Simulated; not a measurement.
# ZnS (F-43m): Li_i (void), q = 0

How does the lattice of ZnS (F-43m) respond to Li_i (void) at charge 0, and which states lie at the filling edge? The model is a cell of 54 host atoms with 1 Li put in.

Calculated with an electronic-structure code; plane-wave PAW DFT, r2SCAN; relaxation and single points of a defect supercell.

## (1) The starting structure

The cell holds 55 atoms: 27 Zn, 27 S and 1 Li. Cell: a = 11.435 Å, b = 11.435 Å, c = 11.435 Å, α = 60.0°, β = 60.0°, γ = 60.0°. It derives from ZnS (space group F-43m). Nearest the centre at fractional (0.083, 0.750, 0.750): Li55 at 0.00 Å, Zn17 at 2.33 Å, Zn13 at 2.33 Å, Zn5 at 2.33 Å, Zn35 at 2.33 Å, S52 at 2.70 Å, S48 at 2.70 Å, S54 at 2.70 Å.

Known beforehand: the electronic dielectric constant, 6.09, and the static one, 9.21, computed on the host (DFPT, PBEsol, on the r2SCAN cell), and a cell off the functional's own equilibrium shifts the ionic part.

The cell's shortest repeat is 11.4 Å.

The total moment is held at 1 μB.

## (2) Geometry, r2SCAN

Random displacements of about 0.05 Å break the site symmetry at the start, so that the relaxation can reach a distorted minimum if there is one. Forces are taken at one point at (¼, ¼, ¼). The electron count is odd, so at least one spin is unpaired; this run locks the moment at 1 μB.

q0_M1.relax/input.yaml

```yaml
crystal:
  lattice:
    - [0.0, 8.08548368, 8.08548368]
    - [8.08548368, 0.0, 8.08548368]
    - [8.08548368, 8.08548368, 0.0]
  atoms:
    - { symbol: Zn, position: [0.0, 0.0, 0.0] }
    - { symbol: S, position: [0.25, 0.25, 0.25] }
    - { symbol: Zn, position: [0.0, 0.0, 0.33333333] }
    - { symbol: S, position: [0.25, 0.25, 0.58333333] }
    - { symbol: Zn, position: [0.0, 0.0, 0.66666667] }
    - { symbol: S, position: [0.25, 0.25, 0.91666667] }
    - { symbol: Zn, position: [0.0, 0.33333333, 0.0] }
    - { symbol: S, position: [0.25, 0.58333333, 0.25] }
    - { symbol: Zn, position: [0.0, 0.33333333, 0.33333333] }
    - { symbol: S, position: [0.25, 0.58333333, 0.58333333] }
    - { symbol: Zn, position: [0.0, 0.33333333, 0.66666667] }
    - { symbol: S, position: [0.25, 0.58333333, 0.91666667] }
    - { symbol: Zn, position: [0.0, 0.66666667, 0.0] }
    - { symbol: S, position: [0.25, 0.91666667, 0.25] }
    - { symbol: Zn, position: [0.0, 0.66666667, 0.33333333] }
    - { symbol: S, position: [0.25, 0.91666667, 0.58333333] }
    - { symbol: Zn, position: [0.0, 0.66666667, 0.66666667] }
    - { symbol: S, position: [0.25, 0.91666667, 0.91666667] }
    - { symbol: Zn, position: [0.33333333, 0.0, 0.0] }
    - { symbol: S, position: [0.58333333, 0.25, 0.25] }
    - { symbol: Zn, position: [0.33333333, 0.0, 0.33333333] }
    - { symbol: S, position: [0.58333333, 0.25, 0.58333333] }
    - { symbol: Zn, position: [0.33333333, 0.0, 0.66666667] }
    - { symbol: S, position: [0.58333333, 0.25, 0.91666667] }
    - { symbol: Zn, position: [0.33333333, 0.33333333, 0.0] }
    - { symbol: S, position: [0.58333333, 0.58333333, 0.25] }
    - { symbol: Zn, position: [0.33333333, 0.33333333, 0.33333333] }
    - { symbol: S, position: [0.58333333, 0.58333333, 0.58333333] }
    - { symbol: Zn, position: [0.33333333, 0.33333333, 0.66666667] }
    - { symbol: S, position: [0.58333333, 0.58333333, 0.91666667] }
    - { symbol: Zn, position: [0.33333333, 0.66666667, 0.0] }
    - { symbol: S, position: [0.58333333, 0.91666667, 0.25] }
    - { symbol: Zn, position: [0.33333333, 0.66666667, 0.33333333] }
    - { symbol: S, position: [0.58333333, 0.91666667, 0.58333333] }
    - { symbol: Zn, position: [0.33333333, 0.66666667, 0.66666667] }
    - { symbol: S, position: [0.58333333, 0.91666667, 0.91666667] }
    - { symbol: Zn, position: [0.66666667, 0.0, 0.0] }
    - { symbol: S, position: [0.91666667, 0.25, 0.25] }
    - { symbol: Zn, position: [0.66666667, 0.0, 0.33333333] }
    - { symbol: S, position: [0.91666667, 0.25, 0.58333333] }
    - { symbol: Zn, position: [0.66666667, 0.0, 0.66666667] }
    - { symbol: S, position: [0.91666667, 0.25, 0.91666667] }
    - { symbol: Zn, position: [0.66666667, 0.33333333, 0.0] }
    - { symbol: S, position: [0.91666667, 0.58333333, 0.25] }
    - { symbol: Zn, position: [0.66666667, 0.33333333, 0.33333333] }
    - { symbol: S, position: [0.91666667, 0.58333333, 0.58333333] }
    - { symbol: Zn, position: [0.66666667, 0.33333333, 0.66666667] }
    - { symbol: S, position: [0.91666667, 0.58333333, 0.91666667] }
    - { symbol: Zn, position: [0.66666667, 0.66666667, 0.0] }
    - { symbol: S, position: [0.91666667, 0.91666667, 0.25] }
    - { symbol: Zn, position: [0.66666667, 0.66666667, 0.33333333] }
    - { symbol: S, position: [0.91666667, 0.91666667, 0.58333333] }
    - { symbol: Zn, position: [0.66666667, 0.66666667, 0.66666667] }
    - { symbol: S, position: [0.91666667, 0.91666667, 0.91666667] }
    - { symbol: Li, position: [0.083333, 0.75, 0.75] }
  host:
    repeats: [3, 3, 3]
    atoms:
      - { symbol: Zn, position: [0.0, 0.0, 0.0] }
      - { symbol: S, position: [0.75, 0.75, 0.75] }
basis:
  ecutwfc: 500
  xc_grid: 2
hamiltonian:
  xc: r2scan
  pseudopotentials: { kind: paw, paw: { folder: soft_1 } }
kpoints:
  mp_grid: { grid: [1, 1, 1], shift: [0.25, 0.25, 0.25] }
magnetization:
  spin_polarized: true
  initial_magnetization: 1
  spin_locking: { lock_magnetization: hard }
scf:
  occupations: { method: fixed }
  max_iter: 60
output:
  forces: true
  charged_corrections:
    epsilon: 6.09
    static_epsilon: 9.21
    defect_position: [0.083333, 0.75, 0.75]
relax:
  f_tol: 0.02
  max_steps: 80
  random_displacement: { amplitude: 0.05, seed: 9529 }
checkpoint:
  write: "../q0_M1.relax.run"
  compress: false
  write_wavefunctions: true
  write_every: 100000
```

Launch:

```console
dft run input.yaml --threads 4 --pin off --max-ram 15073MiB --backend cpu --events-out ev --progress --plain --runs-dir out
```

Numbers of over 12 decimals in the logs are rounded to 6 here.

Log:

```text
[... repeated set-up lines and file paths are left out, and long positions are rounded to six places ...]
Warning: This run holds its total moment fixed (magnetization.spin_locking.lock_magnetization: hard) and mixes its density by anderson or broyden (scf.mixing.algorithm, typed or taken by auto). [...]
Engine: dft, aarch64-unknown-linux-gnu
Pseudopotentials: kind: paw
Pseudopotential: Zn, paw, valence charge 12, recommended cutoff 500 eV (meta_gga), soft_1/Zn.paw
Pseudopotential: S, paw, valence charge 6, recommended cutoff 500 eV (meta_gga), soft_1/S.paw
Pseudopotential: Li, paw, valence charge 3, recommended cutoff 500 eV (meta_gga), soft_1/Li.paw
Functional definition: r2SCAN
  parameter k0 = 0.174
  parameter k1 = 0.065
  parameter a1 = 4.9479
  exchange = r2scan_x(k0 = k0, k1 = k1, a1 = a1)
  correlation = r2scan_c
Crystal: 55 atoms, lattice volume = 1057.178 Å³
Basis set: ecut = 500 eV, 26813 PW (Γ), exchange–correlation on 180×180×180 points (8 copies of the dense FFT grid, shifted against one another)
Bands: 300, of which v1, the nominal top of the filled ones, is band 245 counted from 1 (244 counted from 0)
Symmetry: 1 space group operations
k-points: 1
Non-local potential: Zn, projectors of the file, l = 0: 2, l = 1: 2, l = 2: 3, l = 3: 1
Non-local potential: S, projectors of the file, l = 0: 2, l = 1: 2, l = 2: 1
Non-local potential: Li, projectors of the file, l = 0: 3, l = 1: 2, l = 2: 1
PAW form: soft (Blöchl's): semilocal exchange-correlation on the pseudo side does not see the compensation charge
PAW frozen core: Zn, regenerated for the run's functional (the file was generated under x = pbe(κ = 0.804, μ = 0.219515), c = pbe(β = 0.066725))
PAW frozen core: S, regenerated for the run's functional (the file was generated under x = pbe(κ = 0.804, μ = 0.219515), c = pbe(β = 0.066725))
PAW one-centre angular grid: Zn, 590 points (default); XC on 160 Gauss nodes
PAW one-centre angular grid: S, 302 points (default); XC on 160 Gauss nodes
PAW one-centre angular grid: Li, 302 points (default); XC on 295 of its mesh's 2161 points in the sphere
Initial density: superposition of atomic densities (chi_scale 0.1, normalization cell, long waves kept (reshape's long-wave potential 0.10 eV rms))
Starting moments: Σ|m| = 1 μB on 55 of 55 sites
Initial wavefunctions: pseudopotential atomic-orbital guess
Functional: x = r2scan, c = r2scan; τ floored in thin density (d = 2e-4 eV/Å³)
SCF iter   1: F=—  HF=-114505.340902 eV  |F-HF|=—  |Δ(HF+E_count)|=         —  Δρ=2.80e-2 (↑2.58e-2 ↓2.80e-2)  dr2=1.80e1  dr2_τ=1.04e-1  dr2_m=1.72e-2  M=1.000 μB ∫|m|=1.000 μB  β_m=1.20  ethr=3.10e-3  ⟨swp⟩=6.0  Hψ=2200  notcnv=0  defer=102
preconditioner: auto → Resta (q_TF=auto, 2.399 Å⁻¹)  ε∞=5.4  [insulator: Δε(μ)=0.468 eV  Ē_g=11.995 eV  n_scr=258 (ndim 8)  ℏωp=25.2 eV  f_vac=0.000  ε∞_Penn≈5.4]
spin=Collinear: Resta preconditioning applied to the charge; magnetization (m = ρ↑ − ρ↓) channel mixes plain (no charge-response kernel on spin).
SCF iter   2: F=—  HF=-114503.619177 eV  |F-HF|=—  |Δ(HF+E_count)|=    1.72e0  Δρ=1.56e-2 (↑1.56e-2 ↓1.55e-2)  dr2=7.17e0  dr2_τ=1.20e-2  dr2_m=3.13e-4  M=1.000 μB ∫|m|=1.038 μB  β_m=1.20  ethr=3.10e-3  ⟨swp⟩=3.0  Hψ=1052  notcnv=0  defer=103  κ⁻¹=1.0e0(r=1)
SCF iter   3: F=—  HF=-114503.342890 eV  |F-HF|=—  |Δ(HF+E_count)|=   2.76e-1  Δρ=5.58e-3 (↑5.51e-3 ↓5.58e-3)  dr2=1.24e0  dr2_τ=3.04e-3  dr2_m=1.23e-3  M=1.000 μB ∫|m|=1.069 μB  β_m=1.20  ethr=1.47e-3  ⟨swp⟩=4.0  Hψ=981  notcnv=0  defer=105  κ⁻¹=3.3e-2(r=2)
SCF iter   4: F=—  HF=-114503.321827 eV  |F-HF|=—  |Δ(HF+E_count)|=   2.11e-2  Δρ=2.11e-3 (↑1.82e-3 ↓2.11e-3)  dr2=1.30e-1  dr2_τ=6.80e-4  dr2_m=1.68e-3  M=1.000 μB ∫|m|=1.078 μB  β_m=1.20  ethr=2.54e-4  ⟨swp⟩=3.5  Hψ=1046  notcnv=0  defer=106  κ⁻¹=8.0e-3(r=3)
SCF iter   5: F=—  HF=-114503.360684 eV  |F-HF|=—  |Δ(HF+E_count)|=   3.89e-2  Δρ=1.49e-3 (↑1.49e-3 ↓1.38e-3)  dr2=5.96e-2  dr2_τ=2.10e-4  dr2_m=1.30e-4  M=1.000 μB ∫|m|=1.076 μB  β_m=1.20  ethr=2.65e-5  ⟨swp⟩=2.0  Hψ=503  notcnv=0  defer=107  κ⁻¹=1.8e-3(r=4)
SCF iter   6: F=—  HF=-114503.365407 eV  |F-HF|=—  |Δ(HF+E_count)|=   4.72e-3  Δρ=3.98e-4 (↑3.27e-4 ↓3.98e-4)  dr2=4.40e-3  dr2_τ=3.01e-5  dr2_m=9.10e-5  M=1.000 μB ∫|m|=1.078 μB  β_m=1.20  ethr=1.22e-5  ⟨swp⟩=4.0  Hψ=991  notcnv=0  defer=107  κ⁻¹=3.4e-4(r=5)
SCF iter   7: F=—  HF=-114503.365890 eV  |F-HF|=—  |Δ(HF+E_count)|=   4.83e-4  Δρ=2.82e-4 (↑2.82e-4 ↓2.77e-4)  dr2=2.16e-3  dr2_τ=1.15e-5  dr2_m=1.74e-6  M=1.000 μB ∫|m|=1.077 μB  β_m=1.20  ethr=9.00e-7  ⟨swp⟩=1.0  Hψ=600  notcnv=0  defer=107  κ⁻¹=3.3e-5(r=6)
SCF iter   8: F=—  HF=-114503.367802 eV  |F-HF|=—  |Δ(HF+E_count)|=   1.91e-3  Δρ=8.75e-5 (↑8.75e-5 ↓8.35e-5)  dr2=2.54e-4  dr2_τ=1.26e-6  dr2_m=3.70e-6  M=1.000 μB ∫|m|=1.076 μB  β_m=1.20  ethr=4.43e-7  ⟨swp⟩=2.0  Hψ=991  notcnv=0  defer=107  κ⁻¹=4.9e-6(r=7)
SCF iter   9: F=—  HF=-114503.367923 eV  |F-HF|=—  |Δ(HF+E_count)|=   1.22e-4  Δρ=1.19e-4 (↑1.19e-4 ↓1.15e-4)  dr2=3.21e-4  dr2_τ=7.95e-7  dr2_m=1.42e-7  M=1.000 μB ∫|m|=1.076 μB  β_m=1.20  ethr=5.19e-8  ⟨swp⟩=2.0  Hψ=878  notcnv=0  defer=107  κ⁻¹=1.5e-6(r=8)
SCF iter  10: F=—  HF=-114503.367801 eV  |F-HF|=—  |Δ(HF+E_count)|=   1.22e-4  Δρ=5.87e-5 (↑5.78e-5 ↓5.87e-5)  dr2=9.18e-5  dr2_τ=2.27e-7  dr2_m=4.38e-8  M=1.000 μB ∫|m|=1.076 μB  β_m=1.20  ethr=5.19e-8  ⟨swp⟩=1.0  Hψ=498  notcnv=0  defer=107  κ⁻¹=1.1e-6(r=8)
SCF iter  11: F=-114503.367713 eV  HF=-114503.367703 eV  |F-HF|=9.74e-6  |Δ(HF+E_count)|=   9.82e-5  Δρ=1.49e-5 (↑1.40e-5 ↓1.49e-5)  dr2=3.90e-6  dr2_τ=2.30e-8  dr2_m=2.25e-8  M=1.000 μB ∫|m|=1.076 μB  ethr=2.04e-9  ⟨swp⟩=3.0  Hψ=2403  notcnv=0
SCF 1 converged in 11 iterations: F = -114503.367713 eV  dr2 = 3.90e-6
  greatest PAW one-centre occupation: 0.999 electrons in one spin orbital (limit 2), on the Li atom at site 54 (counted from 0), in its partial waves of l = 0
relax step   1: F+E_penalty+E_count = -114503.36771301 eV  Δ(F+E_penalty+E_count) = +0.000e0 eV  max|allowed force component| = 1.506e0 eV/Å  Δτ_max = 0.0000 Å  (11 SCF iters, dr2 threshold 1.00e-5 eV, accepted)
[... the SCF cycles and remarks between the steps are left out from here to the last step ...]
relax step   2: F+E_penalty+E_count = -114504.18603661 eV  Δ(F+E_penalty+E_count) = -8.183e-1 eV  max|allowed force component| = 8.340e-1 eV/Å  Δτ_max = 0.1061 Å  (7 SCF iters, dr2 threshold 1.00e-4 eV, accepted)
relax step   3: F+E_penalty+E_count = -114504.46609992 eV  Δ(F+E_penalty+E_count) = -2.801e-1 eV  max|allowed force component| = 3.974e-2 eV/Å  Δτ_max = 0.1140 Å  (7 SCF iters, dr2 threshold 4.35e-5 eV, accepted)
relax step   4: F+E_penalty+E_count = -114504.46611274 eV  Δ(F+E_penalty+E_count) = -1.283e-5 eV  max|allowed force component| = 3.950e-2 eV/Å  Δτ_max = 0.0000 Å  (6 SCF iters, accepted)
relax step   5: F+E_penalty+E_count = -114504.46715468 eV  Δ(F+E_penalty+E_count) = -1.042e-3 eV  max|allowed force component| = 3.522e-2 eV/Å  Δτ_max = 0.0219 Å  (9 SCF iters, accepted)
relax step   6: F+E_penalty+E_count = -114504.46570149 eV  Δ(F+E_penalty+E_count) = +1.453e-3 eV  max|allowed force component| = 3.795e-2 eV/Å  Δτ_max = 0.0106 Å  (7 SCF iters, dr2 threshold 9.87e-7 eV, rejected (line search))
SCF iter   1: F=—  HF=-114504.463529 eV  |F-HF|=—  |Δ(HF+E_count)|=         —  Δρ=2.48e-4 (↑2.23e-4 ↓2.48e-4)  dr2=1.44e-3  dr2_τ=1.21e-3  dr2_m=2.94e-6  M=1.000 μB ∫|m|=1.074 μB  β_m=1.20  ethr=2.94e-6  ⟨swp⟩=6.0  Hψ=1482  notcnv=0  defer=107
SCF iter   2: F=—  HF=-114504.467407 eV  |F-HF|=—  |Δ(HF+E_count)|=   3.88e-3  Δρ=1.55e-4 (↑1.55e-4 ↓1.52e-4)  dr2=4.91e-4  dr2_τ=2.40e-6  dr2_m=1.06e-7  M=1.000 μB ∫|m|=1.074 μB  β_m=1.20  ethr=2.95e-7  ⟨swp⟩=2.5  Hψ=1146  notcnv=0  defer=107  κ⁻¹=1.0e0(r=1)
SCF iter   3: F=—  HF=-114504.467404 eV  |F-HF|=—  |Δ(HF+E_count)|=   2.86e-6  Δρ=9.95e-5 (↑9.69e-5 ↓9.95e-5)  dr2=2.11e-4  dr2_τ=6.80e-7  dr2_m=3.99e-8  M=1.000 μB ∫|m|=1.074 μB  β_m=1.20  ethr=1.00e-7  ⟨swp⟩=1.5  Hψ=505  notcnv=0  defer=101  κ⁻¹=3.6e-2(r=2)
SCF iter   4: F=—  HF=-114504.467404 eV  |F-HF|=—  |Δ(HF+E_count)|=   3.71e-8  Δρ=1.57e-5 (↑1.40e-5 ↓1.57e-5)  dr2=1.08e-5  dr2_τ=3.46e-8  dr2_m=4.21e-8  M=1.000 μB ∫|m|=1.074 μB  β_m=1.20  ethr=4.31e-8  ⟨swp⟩=2.5  Hψ=935  notcnv=0  defer=96  κ⁻¹=8.1e-4(r=3)
SCF iter   5: F=—  HF=-114504.468046 eV  |F-HF|=—  |Δ(HF+E_count)|=   6.41e-4  Δρ=1.12e-5 (↑1.12e-5 ↓1.10e-5)  dr2=6.40e-6  dr2_τ=1.35e-8  dr2_m=1.54e-9  M=1.000 μB ∫|m|=1.074 μB  β_m=1.20  ethr=2.22e-9  ⟨swp⟩=2.0  Hψ=937  notcnv=0  defer=96  κ⁻¹=3.4e-4(r=4)
SCF iter   6: F=—  HF=-114504.468048 eV  |F-HF|=—  |Δ(HF+E_count)|=   1.98e-6  Δρ=2.72e-6 (↑2.46e-6 ↓2.72e-6)  dr2=2.58e-7  dr2_τ=3.60e-9  dr2_m=9.24e-9  M=1.000 μB ∫|m|=1.074 μB  β_m=1.20  ethr=1.31e-9  ⟨swp⟩=2.5  Hψ=993  notcnv=0  defer=96  κ⁻¹=4.2e-5(r=5)
SCF iter   7: F=—  HF=-114504.468048 eV  |F-HF|=—  |Δ(HF+E_count)|=   9.32e-8  Δρ=1.80e-6 (↑1.78e-6 ↓1.80e-6)  dr2=1.19e-7  dr2_τ=5.39e-10  dr2_m=2.22e-10  M=1.000 μB ∫|m|=1.074 μB  β_m=1.20  ethr=2.04e-11  ⟨swp⟩=4.0  Hψ=1958  notcnv=0  κ⁻¹=1.2e-5(r=6)
SCF iter   8: F=-114504.468048 eV  HF=-114504.468048 eV  |F-HF|=1.95e-8  |Δ(HF+E_count)|=   1.76e-7  Δρ=7.67e-7 (↑7.67e-7 ↓6.41e-7)  dr2=1.36e-8  dr2_τ=1.36e-10  dr2_m=2.44e-10  M=1.000 μB ∫|m|=1.074 μB  ethr=2.04e-11  ⟨swp⟩=4.0  Hψ=1747  notcnv=0
SCF 7 converged in 8 iterations: F = -114504.468048 eV  dr2 = 1.36e-8
relax step   7: F+E_penalty+E_count = -114504.46804808 eV  Δ(F+E_penalty+E_count) = -8.934e-4 eV  max|allowed force component| = 1.909e-2 eV/Å  Δτ_max = 0.0052 Å  (8 SCF iters, accepted)
NSCF: frozen V_eff on 1 k-points
the band table was solved once a step of the walk had ended and its energy, with any forces and stress, was formed, with the checks that follow a solve (2623 applications of the Hamiltonian). They found nothing against the state; [...]
iter 1 solved again at ethr=2.77e-12 eV; its pass at ethr=3.10e-3 eV (dr2=1.35e-8 eV) is discarded
SCF iter   1: F=—  HF=-114504.468048 eV  |F-HF|=—  |Δ(HF+E_count)|=         —  Δρ=7.66e-7 (↑7.66e-7 ↓6.41e-7)  dr2=1.35e-8  dr2_τ=1.36e-10  dr2_m=2.44e-10  M=1.000 μB ∫|m|=1.074 μB  β_m=1.20  ethr=2.77e-12  ⟨swp⟩=2.0  Hψ=2120  notcnv=0
SCF iter   2: F=-114504.468048 eV  HF=-114504.468048 eV  |F-HF|=1.11e-8  |Δ(HF+E_count)|=   9.63e-9  Δρ=5.44e-7 (↑5.26e-7 ↓5.44e-7)  dr2=8.43e-9  dr2_τ=3.67e-11  dr2_m=7.23e-12  M=1.000 μB ∫|m|=1.074 μB  ethr=2.77e-12  ⟨swp⟩=2.0  Hψ=1097  notcnv=0
SCF 8 converged in 2 iterations: F = -114504.468048 eV  dr2 = 8.43e-9
NSCF: frozen V_eff on 1 k-points
the band table was solved once a step of the walk had ended and its energy, with any forces and stress, was formed, with the checks that follow a solve (1796 applications of the Hamiltonian). They found nothing against the state; [...]
SCF converged after 2 iterations
Stability not checked: this state was not tested for a lower state beside it, because the mixer in use, unlike msr1, does not test its closes by its own steps (another_mixer; see scf.mixing.algorithm and scf.lower_state_search)
Magnetization: 1.0000 μB (245.0000 up, 244.0000 down)
Absolute magnetization: 1.0884 μB (∫|ρ↑−ρ↓|, with the PAW one-centre terms)
Spin contamination: 0.0003 ħ² per cell (⟨S²⟩ above its minimum at these occupations)
Per-site moments (μB) at R_I (Å): [(0.00605601, 0.961014), (0.011420, 0.957641), (0.00661498, 0.959733), [... 52 left out ...]
Free energy (F): -114504.468048 eV
Harris-Foulkes:  -114504.468048 eV  (|F-HF|=1.11e-8)
Internal energy: -114504.468048 eV  (E = F + TS)
E sigma→0 (E₀):  -114504.468048 eV
Fermi energy:    8.754069 (↑ 8.754069, ↓ 5.628573) eV
--- Per-component energies (eV) ---
  E_band       = -77.196419
  E_kinetic    = 6832.421229
  E_local      = -61254.559053  (includes V_loc(G=0)·N_el)
  E_nonlocal   = 23222.796551
  E_hartree    = 23411.204442
  E_xc         = -4169.887750
  E_vxc        = -3811.752830  (∫ρ·V_xc dr)
  E_paw        = -68425.350951  (= ΣΔE_a)
  E_vpaw       = -12073.648790  (= ΣTr[D̂ρ^β])
  E_aug_tail   = 0.002019  (compensation charges beyond the density's cutoff)
  E_vtau       = 185.136099  (kinetic-family band-sum trace: ∫τ·v_τ [+ j·A + Jᵃ·Aᵃ] dr)
  E_ewald      = -34113.200180
  E_core_change = -7.894357  (= ΣΔE_core)
  E_smearing   = -0.000000  (= −TS)
  E_closure    = -0.000000  (closes the sum)
  Σ components = -114504.468048   (vs F -114504.468048, Δ=0.00e0)
--- Forces (eV/Å), atoms counted from 1 ---
  atom   1  Zn     0.00107258     0.00520271     0.00151426
  atom   2  S     -0.00148821    -0.00260631    -0.00063047
  [... 2 atoms left out ...]
  atom   5  Zn    -0.00058145     0.00446971     0.00036779
  [... 4 atoms left out ...]
  atom  10  S      0.00368143    -0.00356901    -0.00026773
  [... 2 atoms left out ...]
  atom  13  Zn    -0.00061148     0.00074514    -0.00028469
  [... 2 atoms left out ...]
  atom  16  S     -0.00075433    -0.00172769    -0.00012402
  atom  17  Zn    -0.00205453     0.00616215    -0.00000839
  [... 17 atoms left out ...]
  atom  35  Zn    -0.00303354     0.00290215     0.00362809
  [... 12 atoms left out ...]
  atom  48  S      0.00081629    -0.00425984     0.00012419
  [... 3 atoms left out ...]
  atom  52  S      0.00068411    -0.00621175     0.00057384
  [... 1 atom left out ...]
  atom  54  S      0.00011307    -0.00349056    -0.00050283
  atom  55  Li     0.00821838    -0.01910255    -0.00529339
  max |Σ_I F_I| component: 1.03e-3 eV/Å
--- Band table (eV) ---
  k-point 0 ↑: bands = ["-41.5023", "-8.0224", "-7.6330", "-7.4652", [... 292 left out ...] "12.8927", "12.9056", "12.9593", "12.9600"]
  k-point 0 ↓: bands = ["-41.4966", "-7.9993", "-7.6099", "-7.4421", [... 292 left out ...] "12.9210", "12.9383", "12.9924", "12.9932"]
--- Relaxed structure (7 steps of the walk, 6 accepted, 0 SCFs on fresh bases) ---
  F+E_penalty+E_count = -114504.46804808 eV   max|allowed force component| = 1.909e-2 eV/Å
  atoms:
    - { symbol: Zn, position: [-0.000106, -0.000446, -0.000110] }
    - { symbol: S, position: [0.250024, 0.249951, 0.250274] }
    [... 2 atoms left out ...]
    - { symbol: Zn, position: [-0.007459, 0.018911, 0.660529] }
    [... 4 atoms left out ...]
    - { symbol: S, position: [0.246899, 0.586107, 0.586426] }
    [... 2 atoms left out ...]
    - { symbol: Zn, position: [-0.007420, 0.660169, 0.019573] }
    [... 2 atoms left out ...]
    - { symbol: S, position: [0.246809, 0.914203, 0.586274] }
    - { symbol: Zn, position: [-0.007451, 0.660527, 0.660550] }
    [... 17 atoms left out ...]
    - { symbol: Zn, position: [0.351882, 0.660070, 0.660345] }
    [... 12 atoms left out ...]
    - { symbol: S, position: [0.918658, 0.586108, 0.914731] }
    [... 3 atoms left out ...]
    - { symbol: S, position: [0.918528, 0.914408, 0.586361] }
    [... 1 atom left out ...]
    - { symbol: S, position: [0.918518, 0.914222, 0.914684] }
    - { symbol: Li, position: [0.083755, 0.749375, 0.750737] }
```

It took 7.8 min on 4 threads of Arm Neoverse V1, shared host; peak memory 5 GiB; 31 min of CPU time.

Step by step:

```csv
step,energy less that of the first step (eV),largest force component (eV/Å)
1,0.0000,1.5064
2,-0.8183,0.8340
3,-1.0984,0.0397
4,-1.0984,0.0395
5,-1.0994,0.0352
6,-1.0980,0.0379
7,-1.1003,0.0191
```

Relaxation step 6 was tried and not accepted.

The atoms that moved most (Å, from the sites as typed, ahead of the random displacement, the mean shift of all atoms taken out):

| atom | dx | dy | dz | length |
| --- | --- | --- | --- | --- |
| Zn17 | -0.102 | -0.106 | -0.104 | 0.180 |
| Zn35 | -0.108 | 0.102 | 0.103 | 0.180 |
| Zn13 | 0.103 | 0.102 | -0.107 | 0.180 |
| Zn5 | 0.100 | -0.107 | 0.099 | 0.176 |
| S28 | -0.045 | 0.051 | 0.051 | 0.085 |
| S44 | 0.051 | 0.051 | -0.045 | 0.085 |
| S40 | 0.050 | -0.044 | 0.050 | 0.083 |
| S46 | -0.048 | -0.046 | -0.047 | 0.081 |

The largest force component ends at 0.0191 eV/Å, within the tolerance of 0.02 eV/Å. The energy fell by 1.10 eV, counted from the randomly displaced start.

Neighbours of Li55 at the end:

```csv
atom,distance (Å)
Zn35,2.503
Zn13,2.510
Zn5,2.517
Zn17,2.523
S12,2.644
S10,2.649
S16,2.651
S48,2.655
S54,2.658
S52,2.665
```

(Continued in part 2 of 2.)

[Logs are printed without paths, hosts, clocks, repeated set-up lines and the standing remarks that a program may print on its own settings, such as how far it seeks lower states.]

[Hosts, paths, dates, database ids (printed as entryN), source tags and the programs' standing remarks are cut or masked in the printed files.]

[A defect's name tells the site on which it was built; relaxed atoms can leave that site.]

[For some hosts the program warned that the k-mesh of the response run may be too coarse for force constants and the static dielectric constant; such warnings are not shown here.]
